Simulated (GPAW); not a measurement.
# Ti K ELNES/XANES of TiAg (P4/mmm) from DFT, part 2 of 2

How does the Ti K edge of TiAg (P4/mmm) move when the bonds are compressed or stretched?

GPAW 26.7.0; X-ray absorption from dipole matrix elements to empty bands, plane-wave PAW PBE.

So far. Step 6 (Spectrum with XCH, Ti atom 2): This run also has another mesh (7×7×7 against 6×6×6), so the 11 % r.m.s. difference can't be laid on the changed setting alone. The highest intensity below 24 eV goes from 12.3 eV (1.56) to 13.2 eV (1.57). Step 8 (Spectrum with XCH, Ti atom 2): The scaled spectrum changes by 4 % r.m.s. The highest intensity below 24 eV goes from 12.3 eV (1.56) to 12.6 eV (1.56).

## (10) Spectrum with XCH, Ti atom 2

Changed against the first core-hole run: volume scale from 1 to 1.03.

File xas.py:

```python
import numpy as np
from ase import Atoms
from ase.parallel import parprint, paropen
from gpaw import GPAW, PW, FermiDirac, Mixer, MixerDif, setup_paths
from gpaw.test import gen
setup_paths.insert(0, '.')
gen('Ti', name='fch1s', xcname='PBE', corehole=(1, 0, 1), write_xml=True)
from gpaw.mpi import world
world.barrier()

atoms = Atoms('Ag4Ti4',
    cell=[[2.93073454, 2.93073454, 4.11736896],
     [-2.93073454, 2.93073454, -4.11736896],
     [-2.93073454, 2.93073454, 4.11736896]],
    scaled_positions=[[0, 0, 0],
     [0.5, 0.5, 0],
     [0, 0.5, 0.5],
     [0.5, 0, 0.5],
     [0.5, 0, 0],
     [0, 0.5, 0],
     [0.5, 0.5, 0.5],
     [0, 0, 0.5]],
    pbc=True)
atoms.calc = calc = GPAW(legacy_gpaw=True, mode=PW(430), xc='PBE', setups={4: 'fch1s'},
    kpts={'size': (6, 6, 6), 'gamma': True}, occupations=FermiDirac(0.1),
    charge=-1, mixer=Mixer(0.1, 5, 50), maxiter=150,
    convergence={'density': 0.0001}, txt='scf.txt')
energy = atoms.get_potential_energy() + calc.get_reference_energy()
ef = calc.get_fermi_level()
out = dict(energy=energy, fermi=ef, forces=atoms.get_forces().tolist())
parprint(f'all-electron energy {energy:.4f} eV, Fermi level {ef:.4f} eV')
ev = np.array([[calc.get_eigenvalues(k, s) for k in range(len(calc.get_ibz_k_points()))] for s in range(calc.get_number_of_spins())])
out['homo'], out['lumo'], out['counts'] = ev[ev < ef].max(), ev[ev > ef].min(), sorted(set((ev < ef).sum((0, 2)).tolist()))
out['filled'] = (ev[:, 0] < ef).sum(1).tolist()

from ase.units import Ha
from gpaw.xas import dipole_matrix_elements
nb = int(calc.get_number_of_electrons() / 2) + 107
top, nb = nb, nb + 8 + nb // 12
nscf = calc.fixed_density(kpts={'size': (6, 6, 6), 'gamma': True}, nbands=nb,
    convergence={'bands': top, 'eigenstates': 1e-5}, maxiter=60, txt='nscf.txt')
cell = atoms.cell.array
ops = [cell.T @ U.T @ np.linalg.inv(cell.T) for U in nscf.wfs.kd.symmetry.op_scc]
E = np.arange(-6, 34, 0.1)
fwhm = np.interp(E, [4, 25], [0.94, 3.5])
Y, X, zero, highest = 0, 0, 1e9, 1e9
for spin in range(nscf.get_number_of_spins()):
    wfs = nscf.wfs
    A = dipole_matrix_elements(wfs.setups[4])
    eps = np.zeros((wfs.kd.nibzkpts, nb))
    d = np.zeros((3, A.shape[1], wfs.kd.nibzkpts, nb), complex)
    for kpt in wfs.kpt_u:
        if kpt.s == spin and 4 in kpt.P_ani:
            eps[kpt.k] = kpt.eps_n * Ha
            d[:, :, kpt.k] = (kpt.weight * wfs.nspins / 2) ** 0.5 * np.inner(A, kpt.P_ani[4])
    world.sum(eps)
    world.sum(d)
    T = np.einsum('amkn,bmkn->abkn', d, d.conj()).real
    T = sum(np.einsum('ai,ijkn,bj->abkn', R, T, R) for R in ops) / len(ops)
    empty = eps > ef
    zero, highest = min(zero, eps[empty].min()), min(highest, eps[:, top - 1].min())
    lines = [(eps, T, empty)] if spin == 0 else lines + [(eps, T, empty)]
for eps, T, empty in lines:
    f = np.einsum('aakn->akn', T).reshape(3, -1)
    x = eps.ravel() - zero
    w = np.interp(x, E, fwhm) / 2.35482
    g = np.exp(-0.5 * ((E[:, None] - x) / w) ** 2) / (w * (2 * np.pi) ** 0.5)
    Y = Y + (f * empty.ravel()) @ g.T
    X = X + (f * ~empty.ravel()) @ g.T
out.update(E=E.round(2).tolist(), xas=Y.tolist(), xes=X.tolist(), zero=zero, valid=highest - zero, nk=len(eps), nb=nb)
for i in range(0, len(E), 10):
    parprint(f'{E[i]:7.2f}', *(f'{v:10.3e}' for v in Y[:, i]))
import json
with paropen('out.json', 'w') as f:
    json.dump(out, f)
```

Command:

```bash
$ OMP_NUM_THREADS=1 mpirun -n 2 gpaw python xas.py
```

It took 14 min on 2 MPI ranks of Arm Neoverse V1, shared host; peak memory 0.85 GiB; 27 min of CPU time.

```csv
E (eV),first run,this run
-2.0,0.00,0.00
-1.0,0.01,0.01
0.0,0.50,0.49
1.0,0.47,0.46
2.0,0.58,0.58
3.0,0.59,0.58
4.0,0.74,0.70
5.0,0.54,0.54
6.0,0.48,0.50
7.0,0.70,0.73
8.0,0.86,0.90
9.0,1.12,1.15
10.0,1.26,1.29
11.0,1.43,1.45
12.0,1.55,1.56
13.0,1.51,1.47
14.0,1.31,1.24
15.0,1.08,1.03
16.0,0.99,1.02
17.0,1.16,1.24
18.0,1.38,1.41
19.0,1.34,1.28
20.0,1.08,1.01
21.0,0.90,0.90
22.0,0.88,0.90
23.0,0.88,0.87
24.0,0.83,0.81
25.0,0.78,0.76
26.0,0.76,0.74
27.0,0.75,0.75
28.0,0.75,0.75
29.0,0.75,0.76
30.0,0.77,0.81
31.0,0.83,0.88
32.0,0.91,0.96
```

The scaled spectrum changes by 3 % r.m.s. The highest intensity below 24 eV goes from 12.3 eV (1.56) to 12.1 eV (1.56).

The photon energy of the zero moves by +0.07 eV.

## (11) The volumes side by side

```csv
volume,nearest distance (Å),shift of the zero (eV),maximum 1 (eV above own zero),maximum 2 (eV above own zero),maximum 3 (eV above own zero),maximum 4 (eV above own zero)
0.91,2.803,-0.23,0.4,4.2,13.2,19.4
0.97,2.863,-0.07,0.3,4.0,12.6,18.7
1,2.892,+0.00,0.4,3.9,12.3,18.4
1.03,2.921,+0.07,0.4,3.8,12.1,18.1
```

The curves, each shifted by its zero's change so that they share one photon-energy axis, counted from the zero at V × 1:

```csv
E (eV),V × 0.91,V × 0.97,V × 1,V × 1.03
-2.0,0.00,0.00,0.00,0.00
-1.0,0.04,0.02,0.01,0.01
0.0,0.76,0.60,0.50,0.44
1.0,0.49,0.47,0.47,0.47
2.0,0.61,0.59,0.58,0.57
3.0,0.62,0.60,0.59,0.58
4.0,0.74,0.75,0.74,0.71
5.0,0.62,0.55,0.54,0.54
6.0,0.47,0.47,0.48,0.49
7.0,0.61,0.68,0.70,0.72
8.0,0.81,0.84,0.86,0.88
9.0,1.03,1.10,1.12,1.14
10.0,1.25,1.26,1.26,1.27
11.0,1.39,1.41,1.43,1.44
12.0,1.51,1.53,1.55,1.56
13.0,1.57,1.54,1.51,1.48
14.0,1.47,1.36,1.31,1.26
15.0,1.24,1.12,1.08,1.04
16.0,1.03,0.99,0.99,1.01
17.0,1.02,1.10,1.16,1.22
18.0,1.23,1.34,1.38,1.41
19.0,1.39,1.38,1.34,1.29
20.0,1.28,1.14,1.08,1.03
21.0,1.01,0.91,0.90,0.90
22.0,0.83,0.86,0.88,0.90
23.0,0.81,0.87,0.88,0.87
24.0,0.85,0.85,0.83,0.81
25.0,0.83,0.80,0.78,0.76
26.0,0.80,0.77,0.76,0.74
27.0,0.79,0.76,0.75,0.75
28.0,0.79,0.76,0.75,0.75
29.0,0.78,0.75,0.75,0.76
30.0,0.76,0.75,0.77,0.81
31.0,0.74,0.79,0.83,0.88
32.0,0.76,0.86,0.91,0.95
```

## (12) What came out

```
absorber and edge                               : Ti K, atom 2 of the ground-state input (counted from 1)
surroundings                                    : 8 Ag at 2.89 Å and 4 Ti at 2.90 Å (cuboctahedral, site symmetry 4/mmm)
highest intensity below 24 eV                   : 12.3 eV above the zero, height 1.56
photon energy of the zero, with the added terms : 4960.5 eV (raw 4983.3 eV; uncertain by a few eV)
```

From V × 0.91 to V × 1.03 the nearest distance grows by 0.118 Å and the zero moves by +0.30 eV. Above their own zero, the maxima move from 0.4 to 0.4 eV, from 4.2 to 3.8 eV, from 13.2 to 12.1 eV and from 19.4 to 18.1 eV. The meshes differ between volumes, which adds to the changes. The Ti K edge of atom 2, with 8 Ag at 2.89 Å and 4 Ti at 2.90 Å (cuboctahedral, site symmetry 4/mmm), has its highest intensity of the first 24 eV at 12.3 eV above the zero, near 4973 eV in photon energy (uncertain by a few eV), 1.6 times the mean level of the first 20 eV (Gaussian full width 0.94 eV up to 4 eV, rising linearly to 3.5 eV at 25 eV). At the Ti K edge of atom 2 polarisation matters most near 1.7 eV, where the curves differ by 0.5 on this scale. The strongest dipole feature below the main edge lies at 3.9 eV (height 0.74); the site has an inversion centre, so it comes from p states mixed with the neighbours' empty states, not from local p–d mixing. Quadrupole 1s→3d transitions, which feed the pre-edge, are not in the dipole spectrum. The holes are only 5.8 Å apart, so the shape is probably not converged with cell size; no larger cell was run here. The mesh is coarse (0.26 Å⁻¹ between points), so small maxima may be mesh ripples. Lifetime broadening is put in by hand, and intensities beyond about 20 eV depend on it and on the partial waves. The structure is a published determination, not relaxed.

[Logs are printed without paths, hosts, clocks, repeated set-up lines and the standing remarks that a program may print on its own settings, such as how far it seeks lower states.]

[Hosts, paths, dates, database ids (printed as entryN), source tags and the programs' standing remarks are cut or masked in the printed files.]

[Lists of maxima count a maximum above −3 eV only where it reaches 4 % of the highest in the window and stands out from its surroundings by 2 % of it (1.5 % where it reaches 55 %); shoulders and weaker maxima are passed over, and of the rest the first, up to two pre-edge ones and the few strongest are named.]
